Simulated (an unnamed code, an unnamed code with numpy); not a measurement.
## InP: Seebeck coefficient, 300 K against p-type doping, fitted and tested on a withheld row

The database entry behind the starting cell differs from later determinations by our own check (0.1 to 0.3 % short, probably kX units), so it need not match the best structure at ambient conditions.

System: InP, 1 In and 1 P in the cell, space group F-43m. Cell as run: a = 4.144, b = 4.144, c = 4.144 Å, angles 60.0, 60.0, 60.0°, 2 atoms. From the study “InP: band edges, effective masses and transport”.

Method: DFT LDA, scalar-relativistic, plane waves, norm-conserving pseudopotentials (unnamed code). Settings shared by all rows: cutoff 952.399 eV, Gaussian occupations. The valence top is 3-fold degenerate, so holes have several branches whose masses depend on direction. Spin–orbit coupling, left out here, would split a branch off, which lowers the hole density of states and the p-type Seebeck coefficient. At 300 K and 1e18 cm⁻³ the holes give a Lorenz number of 2.25e-8 V²/K², against 1.86e-8 for one parabolic band: non-parabolic or further bands raise it, and so does an edge that the interpolation resolves poorly, so the value is rough. Semilocal functionals usually give gaps that are too small, and light masses that are too light along with them. Spin–orbit coupling is left out, which can shift and split bands of the heavier elements.

Boltzmann transport in rigid bands with a constant relaxation time, without phonon drag. Mean of the diagonal.

The table, with one value held back:

| p-type doping (cm⁻³) | Seebeck coefficient, 300 K (μV/K) |
| --- | --- |
| 1.000e17 | 744.6 |
| 1.000e18 | 546.6 |
| 3.000e18 | 452.5 |
| 1.000e19 | 350.8 |
| 3.000e19 | ? |
| 1.000e20 | 176.3 |
| 3.000e20 | 102.6 |
| 1.000e21 | 41.3 |

Fit the rows given and predict the Seebeck coefficient, 300 K at p-type doping = 3.000e19 cm⁻³.

**Law.** For a non-degenerate semiconductor the Seebeck coefficient moves by (k/e) ln 10 = 198 μV/K for each decade of carriers, a straight line in log10 n. Only rows with |S| over 200 μV/K (a picked bound, near the onset of degeneracy) and past any maximum of |S| are used. In symbols, S = c0 + c1 log10 n, with Seebeck coefficient, 300 K in μV/K.

**Fit.** Least squares on 4 rows: the means are 18.1193 for log10 n and 523.625 for the value; the sums about the means are Sxx = 2.17065 and Sxy = -427.727. So c1 = Sxy/Sxx = -197.05 and c0 = 523.625 − c1 × 18.1193 = 4094.03.

```
p-type doping (cm⁻³)  log10 n  computed     fit  computed − fit
            1.000e17       17     744.6  744.18            0.42
            1.000e18       18     546.6  547.13           -0.53
            3.000e18   18.477     452.5  453.14           -0.64
            1.000e19       19     350.8  350.08            0.72
```

The slope is -197 μV/K a decade, 99 % of the non-degenerate 198.

**Prediction.** At p-type doping = 3.000e19 cm⁻³, log10 n = 19.477, so the law predicts 256.09 μV/K. The computed value is 262.2 μV/K, 6.11 above the prediction (2.4 % of it). The row lies beyond the fitted rows, so this is an extrapolation. The miss is 10 times the rms residual of the fit, 0.59.

So the prediction fails: the law follows the fitted rows but not this one.

Measured cost of this study's runs, whether or not they are used above (unnamed code, LDA, InP, 2 atoms, cutoff 952.4 eV), all on 4 threads of Intel Xeon at 2.50GHz (Skylake/Cascade Lake), shared host:

| run | k-mesh | dense mesh | wall time |
| --- | --- | --- | --- |
| SCF | 6×6×6 | – | 6.7 s |
| SCF | 10×10×10 | – | 17 s |
| SCF, dense-mesh levels and bands, from a saved state | 10×10×10 | 14×14×14 | 31 s |
| SCF and states at listed k-points, from a saved state | 10×10×10 | – | 37 s |

Each time is that of one step. Some steps read the files of earlier runs, which need not all be listed here.

[Launcher and loader lines and one remark on files are left out of these logs.]

[Logs are printed without paths, hosts, clocks, repeated set-up lines and the standing remarks that a program may print on its own settings, such as how far it seeks lower states.]

[Hosts, paths, dates, database ids (printed as entryN), source tags and the programs' standing remarks are cut or masked in the printed files.]
